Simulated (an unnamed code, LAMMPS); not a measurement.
**Mg2+ triflate in trimethyl phosphate and diglyme at 380 K (131 atoms): cheaper and dearer calculations compared**

One fixed geometry of Mg2+ triflate in trimethyl phosphate and diglyme at 380 K (131 atoms) is solved on a ladder of settings. A setting counts as converged where the r.m.s. difference of forces stays under 1 % of the r.m.s. force.

Main program and level: unnamed code; Kohn-Sham DFT, PBE+D3(BJ), PAW (set soft_2), plane waves.

**1. The structure**

The cell holds 131 atoms: 26 C, 28 O, 64 H, 4 P, 2 S, 6 F and 1 Mg. Its edges and angles: a = 11.738 Å, b = 11.738 Å, c = 11.738 Å, α = 90.0°, β = 90.0°, γ = 90.0°. 4 trimethyl phosphate, 2 diglyme, 1 Mg2+, 2 triflate placed at random, at 1.18 g/cm³; overlaps pushed apart, then 10 ps at 550 K with divalent ions of Li, Roberts, Chakravorty and Merz (J. Chem. Theory Comput. 9, 2733 (2013)); MMFF94 bonds, angles, torsions, charges and radii (Halgren, J. Comput. Chem. 17, 490 (1996)) in harmonic and 12-6 forms; charges of ions scaled by 0.8. Snapshot after 30 ps at 380 K and fixed volume.

Limits known from the start: The network of contacts between molecules at the start is that of the classical potential that made the cell, and needn't be the one that DFT or experiment would give. The density was typed from a rule of thumb and may lie off the real one at this temperature. Sampling is at Γ alone, for a cell whose shortest periodic width is 12 Å.

**2. The classical run that made the cell**

A classical potential supplies the starting structure, since it reaches far longer times than DFT.

This step: classical MD, divalent ions of Li, Roberts, Chakravorty and Merz (J. Chem. Theory Comput. 9, 2733 (2013)); MMFF94 bonds, angles, torsions, charges and radii (Halgren, J. Comput. Chem. 17, 490 (1996)) in harmonic and 12-6 forms; charges of ions scaled by 0.8 (LAMMPS 22 Jul 2025 - Update 4).

in.lmp

```
# Mg2+ triflate in trimethyl phosphate and diglyme
units real
atom_style full
boundary p p p
bond_style harmonic
angle_style harmonic
dihedral_style opls
improper_style harmonic
special_bonds lj 0 0 0.5 coul 0 0 0.75
read_data data.lmp
neigh_modify delay 0 every 1 check yes one 4000
comm_modify cutoff 12.0
timestep 0.5
thermo_style custom step time temp pe press density
thermo_modify norm yes
# push overlapping molecules apart
pair_style soft 2.6
pair_coeff * * 0.0
variable a equal ramp(1,60)
fix ad all adapt 1 pair soft a * * v_a
velocity all create 550 82305 mom yes dist gaussian
fix lim all nve/limit 0.03
fix lan all langevin 550 550 50 82306 zero yes
thermo 1000
run 3000 post no
unfix ad
pair_style lj/cut/coul/long 9.0
pair_modify mix arithmetic tail yes
pair_coeff 1 1 0.0678 3.3680   # C
pair_coeff 2 2 0.0763 3.0430   # O
pair_coeff 3 3 0.0216 2.5400   # H
pair_coeff 4 4 0.2596 3.1940   # P
pair_coeff 5 5 0.0763 3.0960   # O
pair_coeff 6 6 0.2681 3.4180   # S
# [... 20 lines left out ...]
compute msd all msd com yes
thermo 7500
fix md all nvt temp 380 380 100
run 30000 post no
print "== T380: mean square displacement over the hold $(c_msd[4]:%.2f) A^2"
unfix md
uncompute msd
write_dump all custom T380.dump id type xs ys zs modify sort id
```

Started as:

```sh
> lmp -in in.lmp -log none -nocite
```

Numbers of over 12 decimals in the logs are rounded to 6 here.

Output:

```text
LAMMPS (22 Jul 2025 - Update 4)
Reading data file ...
  orthogonal box = (0 0 0) to (11.73759 11.73759 11.73759)
  131 atoms
  orthogonal box = (0 0 0) to (11.73759 11.73759 11.73759)
  122 bonds
  210 angles
  162 dihedrals
WARNING: Bond/angle/dihedral extent > half of periodic box length
   Step          Time           Temp          PotEng         Press         Density
         0   0              550            0.77936652     2813.5779      1.1820014
      1000   500            494.4348       1.9448891      9524.8605      1.1820014
      2000   1000           503.45538      2.0227324      678.84624      1.1820014
      3000   1500           506.71778      2.1521116      13552.363      1.1820014
PPPM initialization ...
WARNING: System is not charge neutral, net charge = -0.00016
  G vector (1/distance) = 0.30891382
  grid = 8 8 8
  estimated relative force accuracy = 2.524346e-05
   Step          Time           Temp          PotEng         Press         Density
      3000   1500           506.71778      0.47783335     1070.3859      1.1820014
      3100   1550           506.71778     -2.5421366      4491.2293      1.1820014
      3200   1600           506.71778     -2.8469538      3595.6409      1.1820014
[... 15 lines left out ...]
WARNING: Bond/angle/dihedral extent > half of periodic box length
   Step          Time           Temp          PotEng         Press         Density
      2000   1000           470.7349      -1.8819512      5534.0596      1.1820014
[... 5 lines left out ...]
WARNING: Bond/angle/dihedral extent > half of periodic box length
WARNING: Bond/angle/dihedral extent > half of periodic box length
   Step          Time           Temp          PotEng         Press         Density
[... 4 lines left out ...]
WARNING: Bond/angle/dihedral extent > half of periodic box length
WARNING: Bond/angle/dihedral extent > half of periodic box length
   Step          Time           Temp          PotEng         Press         Density
[... 2 lines left out ...]
     30000   29000          389.33909     -2.4286321      2752.8274      1.1820014
     37500   36500          358.13278     -2.3823562      3560.8164      1.1820014
     45000   44000          373.83314     -2.4949411     -1386.6719      1.1820014
     47000   46000          361.45287     -2.4047464     -8020.8479      1.1820014
WARNING: Bond/angle/dihedral extent > half of periodic box length
== T380: mean square displacement over the hold 44.51 A^2
```

The input also reads data.lmp (atoms, bonds and types; not printed here).

**3. Plane-wave single point**

This run is the reference for what follows, at a cutoff of 420 eV.

input.yaml

```yaml
crystal:
  lattice:
    - [11.73759, 0.0, 0.0]
    - [0.0, 11.73759, 0.0]
    - [0.0, 0.0, 11.73759]
  atoms:
    - { symbol: C, position: [0.76605, 0.14741, 0.34412] }
    - { symbol: O, position: [0.65921, 0.17047, 0.28717] }
    - { symbol: C, position: [0.64678, 0.10643, 0.18843] }
    - { symbol: C, position: [0.52642, 0.11282, 0.15084] }
    - { symbol: O, position: [0.4981, 0.19905, 0.06422] }
    - { symbol: C, position: [0.5014, 0.15667, 0.94686] }
    - { symbol: C, position: [0.4647, 0.24718, 0.86012] }
    - { symbol: O, position: [0.46863, 0.36182, 0.90484] }
    - { symbol: C, position: [0.45644, 0.44098, 0.81471] }
    - { symbol: H, position: [0.77115, 0.20485, 0.42152] }
    - { symbol: H, position: [0.83419, 0.16825, 0.27982] }
    - { symbol: H, position: [0.76665, 0.05738, 0.36488] }
    - { symbol: H, position: [0.71162, 0.13096, 0.12864] }
    - { symbol: H, position: [0.65566, 0.01519, 0.21232] }
    - { symbol: H, position: [0.50306, 0.02306, 0.12473] }
    - { symbol: H, position: [0.47881, 0.1262, 0.23235] }
    - { symbol: H, position: [0.46001, 0.07696, 0.9353] }
    - { symbol: H, position: [0.59017, 0.13973, 0.93512] }
    - { symbol: H, position: [0.5222, 0.24705, 0.79113] }
    - { symbol: H, position: [0.38066, 0.23839, 0.81877] }
    - { symbol: H, position: [0.52231, 0.43785, 0.75153] }
    - { symbol: H, position: [0.4416, 0.52537, 0.8574] }
    - { symbol: H, position: [0.38119, 0.4216, 0.76164] }
    - { symbol: C, position: [0.45465, 0.64007, 0.13087] }
    - { symbol: O, position: [0.41162, 0.53059, 0.08842] }
    - { symbol: C, position: [0.29706, 0.53774, 0.11052] }
    - { symbol: C, position: [0.23601, 0.43013, 0.07669] }
    - { symbol: O, position: [0.31163, 0.34522, 0.1268] }
    - { symbol: C, position: [0.25559, 0.2682, 0.2047] }
    - { symbol: C, position: [0.17309, 0.19107, 0.13975] }
    - { symbol: O, position: [0.07549, 0.2457, 0.09641] }
    - { symbol: C, position: [0.01169, 0.15951, 0.03504] }
    [... 93 atom lines left out ...]
    - { symbol: O, position: [0.4423, 0.85125, 0.25708] }
    - { symbol: C, position: [0.2903, 0.95792, 0.38959] }
    - { symbol: F, position: [0.21879, 0.90571, 0.46031] }
    - { symbol: F, position: [0.23747, 0.05919, 0.36506] }
    - { symbol: F, position: [0.38738, 0.99106, 0.4459] }
    - { symbol: Mg, position: [0.47853, 0.37475, 0.08247] }
kpoints:
  mp_grid: { grid: [1, 1, 1] }
hamiltonian:
  xc: pbe
  dispersion: d3bj
scf:
  occupations: { method: fixed }
output:
  forces: true
  stress: true
  populations: true
  dos:
    method: { smearing: { sigma: 0.15 } }
    de: 0.1
    projected: { site_lists: { C: [C], F: [F], H: [H], Mg: [Mg], O: [O] } }
  eigenvalues: true
  write_density: true
  write_potential: true
  volumetric_format: npy
  elf: true
```

Started as:

```sh
> dft run input.yaml --threads 8 --pin off --max-ram 15872MiB --backend cpu --events-out ev --progress --plain --runs-dir out
```

Output:

```text
Engine: dft, x86_64-unknown-linux-gnu
Pseudopotentials: kind: paw
Pseudopotential: C, paw, valence charge 4, recommended cutoff 420 eV (normal), C.paw
Pseudopotential: O, paw, valence charge 6, recommended cutoff 420 eV (normal), O.paw
Pseudopotential: H, paw, valence charge 1, recommended cutoff 420 eV (normal), H.paw
Pseudopotential: P, paw, valence charge 5, recommended cutoff 420 eV (normal), P.paw
Pseudopotential: S, paw, valence charge 6, recommended cutoff 420 eV (normal), S.paw
Pseudopotential: F, paw, valence charge 7, recommended cutoff 420 eV (normal), F.paw
Pseudopotential: Mg, paw, valence charge 10, recommended cutoff 420 eV (normal), Mg.paw
[... 5 lines on functional and potentials left out ...]
Crystal: 131 atoms, lattice volume = 1617.100 Å³
Basis set: ecut = 420 eV, 31463 PW (Γ), exchange–correlation on 160×160×160 points (8 copies of the dense FFT grid, shifted against one another)
Bands: 341, of which v1, the nominal top of the filled ones, is band 210 counted from 1 (209 counted from 0)
Symmetry: 1 space group operations
Space group: P1 (ITA 1), of the structure as read, at distance tolerance 1.2e-4 Å
k-points: 1
[... 15 lines on functional and potentials left out ...]
Initial density: superposition of atomic densities (neutral atoms: chi_scale 0, normalization atom), corrected by the library's trained network
Initial wavefunctions: pseudopotential atomic-orbital guess
Functional: x = pbe(κ = 0.804, μ = 0.219515), c = pbe(β = 0.066725)
SCF iter   1: F=—  HF=-35029.116992 eV  |F-HF|=—  |Δ(HF+E_count)|=         —  Δρ=4.80e-3  dr2=5.30e-1  ethr=1.77e-3  ⟨swp⟩=5.0  Hψ=1330  notcnv=0  defer=125
preconditioner: auto → Resta (q_TF=auto, 2.179 Å⁻¹)  ε∞=2.3  [insulator: Δε(μ)=4.369 eV  Ē_g=15.873 eV  n_scr=256 (ndim 8)  ℏωp=18.4 eV  f_vac=0.329  ε∞_Penn≈2.3]
SCF iter   2: F=—  HF=-35028.993267 eV  |F-HF|=—  |Δ(HF+E_count)|=   1.24e-1  Δρ=2.51e-3  dr2=1.25e-1  ethr=1.26e-4  ⟨swp⟩=3.0  Hψ=466  notcnv=0  defer=129
SCF iter   3: F=—  HF=-35028.988312 eV  |F-HF|=—  |Δ(HF+E_count)|=   4.95e-3  Δρ=1.49e-3  dr2=4.52e-2  ethr=2.98e-5  ⟨swp⟩=3.0  Hψ=425  notcnv=0  defer=129
SCF iter   4: F=—  HF=-35028.980926 eV  |F-HF|=—  |Δ(HF+E_count)|=   7.39e-3  Δρ=5.52e-4  dr2=6.22e-3  ethr=1.08e-5  ⟨swp⟩=3.0  Hψ=581  notcnv=0  defer=129
SCF iter   5: F=—  HF=-35028.980171 eV  |F-HF|=—  |Δ(HF+E_count)|=   7.54e-4  Δρ=3.35e-4  dr2=1.81e-3  ethr=1.48e-6  ⟨swp⟩=3.0  Hψ=419  notcnv=0  defer=129
SCF iter   6: F=—  HF=-35028.979783 eV  |F-HF|=—  |Δ(HF+E_count)|=   3.89e-4  Δρ=1.02e-4  dr2=1.67e-4  ethr=4.31e-7  ⟨swp⟩=3.0  Hψ=401  notcnv=0  defer=129
SCF iter   7: F=—  HF=-35028.979772 eV  |F-HF|=—  |Δ(HF+E_count)|=   1.04e-5  Δρ=4.33e-5  dr2=3.14e-5  ethr=3.98e-8  ⟨swp⟩=3.0  Hψ=457  notcnv=0  defer=129
SCF iter   8: F=—  HF=-35028.979719 eV  |F-HF|=—  |Δ(HF+E_count)|=   5.36e-5  Δρ=2.02e-5  dr2=6.55e-6  ethr=7.48e-9  ⟨swp⟩=2.0  Hψ=552  notcnv=0  defer=129
SCF iter   9: F=—  HF=-35028.979718 eV  |F-HF|=—  |Δ(HF+E_count)|=   2.66e-7  Δρ=7.16e-6  dr2=9.66e-7  ethr=1.56e-9  ⟨swp⟩=3.0  Hψ=475  notcnv=0  defer=129
SCF iter  10: F=—  HF=-35028.979719 eV  |F-HF|=—  |Δ(HF+E_count)|=   4.70e-7  Δρ=4.05e-6  dr2=2.85e-7  ethr=2.30e-10  ⟨swp⟩=2.0  Hψ=410  notcnv=0  defer=129
SCF iter  11: F=-35028.979719 eV  HF=-35028.979719 eV  |F-HF|=3.26e-8  |Δ(HF+E_count)|=   1.06e-7  Δρ=1.45e-6  dr2=4.28e-8  ethr=2.38e-11  ⟨swp⟩=24.0  Hψ=3737  notcnv=0
SCF 1 converged in 11 iterations: F = -35028.979719 eV  dr2 = 4.28e-8
  greatest PAW one-centre occupation: 1.000 electrons in one spin orbital (limit 2), on the Mg atom at site 130 (counted from 0), in its partial waves of l = 0
WARN: The output density's exchange-correlation potential varies sharply where the density is thin. Do not read a vacuum level from v_tot or v_xc, or from such a field of the output density. On a cell that repeats whose density bears no net charge and no dipole along the vacuum's axis use v_es (v_loc + v_h of the components); [...]
SCF converged after 11 iterations
Free energy (F): -35028.979719 eV
Harris-Foulkes:  -35028.979719 eV  (|F-HF|=3.26e-8)
Internal energy: -35028.979719 eV  (E = F + TS)
E sigma→0 (E₀):  -35028.979719 eV
Fermi energy:    -0.270978 eV
--- Per-component energies (eV) ---
  E_band       = -4070.129402
  E_kinetic    = 10034.871158
  E_local      = -45774.957093  (includes V_loc(G=0)·N_el)
  E_nonlocal   = 2865.444859
  E_hartree    = 18242.398767
  E_xc         = -4835.102313
  E_vxc        = -5988.606314  (∫ρ·V_xc dr)
  E_paw        = -12022.763687  (= ΣΔE_a)
  E_vpaw       = -1691.664653  (= ΣTr[D̂ρ^β])
  E_aug_tail   = -0.007239  (compensation charges beyond the density's cutoff)
  E_ewald      = -3532.241508
  E_disp       = -6.622662  (pairwise vdW)
  E_smearing   = -0.000000  (= −TS)
  E_closure    = 0.000000  (closes the sum)
  Σ components = -35028.979719   (vs F -35028.979719, Δ=0.00e0)
--- Forces (eV/Å), atoms counted from 1 ---
  atom   1  C     -0.32716193     1.44754159    -0.75487176
  atom   2  O      0.26172091     1.00689500     1.41924354
  atom   3  C      0.16033953    -0.90637664     0.80492111
  atom   4  C     -0.95049227    -0.99834640    -0.40656190
  atom   5  O     -0.83561548    -0.56978441     0.25691561
  atom   6  C      0.98798251     1.21135290     0.73314108
  atom   7  C     -1.00102292     0.36146509     0.61609317
  atom   8  O     -0.03471832    -0.72134203     0.14870081
  atom   9  C     -1.55183061     1.12596030     0.55588374
  atom  10  H      0.04517094    -0.80007319    -0.91239513
  atom  11  H     -0.07659687    -0.21492455     0.85598358
  atom  12  H      0.35254893    -0.48049056     0.38243203
  atom  13  H      0.50156321     0.05184116    -1.01390389
  atom  14  H      0.42659656    -0.04267604    -0.21338965
[...]
atom 130  F     -0.55379475    -0.73067939    -0.36388196
  atom 131  Mg    -0.12664019    -0.62349785     0.14574057
  max |Σ_I F_I| component: 1.22e-4 eV/Å
--- Stress (GPa, compression-positive) ---
        0.922517      -0.261656      -0.832070
       -0.261656      -0.172791      -0.345094
       -0.832070      -0.345095      -0.312892
  P = ⅓ Tr σ = 0.1456 GPa (1.456 kbar)
--- Band table (eV) ---
  k-point 0: bands = ["-74.2949", "-41.0810", "-41.0532", "-41.0462", [... 325 levels ...], "9.9217", "9.9518", "9.9703", "10.0539", "10.0985", "10.1464", "10.2118", "10.2315", "10.2702", "10.3056", "10.3267", "10.3478"]
--- Löwdin populations: 131 sites ---
  site symbol       q [e]
     0      C      4.2155
     1      O      6.3505
     2      C      4.0625
[...]
130     Mg      8.3817
  spilling = 0.015588 (of n_electrons = 420.000000)
```

Wall time 6 s (8 threads of Intel Xeon 6975P-C (Granite Rapids), shared host); peak memory 2.1 GiB.

The program notes that the exchange-correlation potential is rough where the density is thin.

Numbers from this run:

- free energy: -35028.9797 eV
- free energy per atom: -267.3968 eV/atom
- SCF cycles: 11
- pressure: 0.1456 GPa
- r.m.s. force component: 1.045 eV/Å
- longest force: 4.804 eV/Å
- Fermi energy: -0.271 eV
- gap (highest filled to lowest empty level): 3.994 eV
- spilling of the projection: 0.01559

The r.m.s. force component of 1.0 eV/Å and the pressure of 0.15 GPa set the scale for the differences below.

**4. Cutoff 350 eV**

The basis is cut, and this run measures the price in accuracy. It goes from 420 to 350 eV.

input.yaml, the sections that differ from step 3:

```yaml
output:
  forces: true
  stress: true
  populations: true
  dos:
    method: { smearing: { sigma: 0.1 } }
    de: 0.1
    projected: { site_lists: { C: [C], F: [F], H: [H], Mg: [Mg], O: [O] } }
  eigenvalues: true
basis:
  ecutwfc: "350 eV"
# crystal, kpoints, hamiltonian, scf: as in step 3
```

Output:

```text
Warning: basis.ecutwfc = 350 eV is below the records' recommended 420 eV, and the density's cutoff is lower with it unless basis.ecutrho_ratio is high enough to keep the records' density cutoff: compare with a run at a higher cutoff
[...]
Crystal: 131 atoms, lattice volume = 1617.100 Å³
Basis set: ecut = 350 eV, 23871 PW (Γ), exchange–correlation on 144×144×144 points (8 copies of the dense FFT grid, shifted against one another)
Bands: 341, of which v1, the nominal top of the filled ones, is band 210 counted from 1 (209 counted from 0)
Symmetry: 1 space group operations
[...]
k-points: 1
[...]
SCF iter   1: F=—  HF=-35024.399904 eV  |F-HF|=—  |Δ(HF+E_count)|=         —  Δρ=5.99e-3  dr2=5.31e-1  ethr=1.77e-3  ⟨swp⟩=5.0  Hψ=1288  notcnv=0  defer=125
[...]
SCF iter  10: F=—  HF=-35024.295949 eV  |F-HF|=—  |Δ(HF+E_count)|=   3.98e-7  Δρ=3.18e-6  dr2=1.87e-7  ethr=1.83e-10  ⟨swp⟩=3.0  Hψ=397  notcnv=0  defer=129
SCF iter  11: F=-35024.295949 eV  HF=-35024.295949 eV  |F-HF|=1.34e-8  |Δ(HF+E_count)|=   7.22e-8  Δρ=1.86e-6  dr2=5.71e-8  ethr=2.38e-11  ⟨swp⟩=20.0  Hψ=2768  notcnv=0
SCF 1 converged in 11 iterations: F = -35024.295949 eV  dr2 = 5.71e-8
[...]
SCF converged after 11 iterations
Free energy (F): -35024.295949 eV
[...]
Internal energy: -35024.295949 eV  (E = F + TS)
E sigma→0 (E₀):  -35024.295949 eV
Fermi energy:    -0.272304 eV
[...]
Σ components = -35024.295949   (vs F -35024.295949, Δ=0.00e0)
--- Forces (eV/Å), atoms counted from 1 ---
  atom   1  C     -0.35117508     1.45032590    -0.76845954
  atom   2  O      0.24683413     1.03892026     1.45224341
  atom   3  C      0.12410631    -0.89237085     0.78185677
  atom   4  C     -0.92010515    -0.96034882    -0.43616510
[...]
atom 131  Mg    -0.12578385    -0.62608051     0.14423568
  max |Σ_I F_I| component: 1.28e-4 eV/Å
--- Stress (GPa, compression-positive) ---
        1.016167      -0.263798      -0.841929
       -0.263797      -0.076173      -0.334515
       -0.841929      -0.334516      -0.207831
  P = ⅓ Tr σ = 0.2441 GPa (2.441 kbar)
--- Band table (eV) ---
[...]
--- Löwdin populations: 131 sites ---
  site symbol       q [e]
     0      C      4.2157
     1      O      6.3529
     2      C      4.0623
[...]
130     Mg      8.3803
  spilling = 0.015463 (of n_electrons = 420.000000)
```

Wall time 4.7 s (8 threads); peak memory 1.7 GiB; 32 s of CPU time.

The program notes that the cutoff lies under the one recommended for these potentials.

Forces differ from the reference by 23 meV/Å r.m.s., 2.2 % of their size, over a tolerance of 1 %; the energy by +36 meV/atom and the pressure by +0.098 GPa.

(Part 1 of 4 ends here.)

[Logs are printed without paths, hosts, clocks, repeated set-up lines and the standing remarks that a program may print on its own settings, such as how far it seeks lower states.]

[Hosts, paths, dates, database ids (printed as entryN), source tags and the programs' standing remarks are cut or masked in the printed files.]

[The MMFF94 radii named for the starting cell were scaled by 0.96; in molecules described by MMFF94, hydrogen bound to N, O or S took a small fixed 12-6 site in their place.]
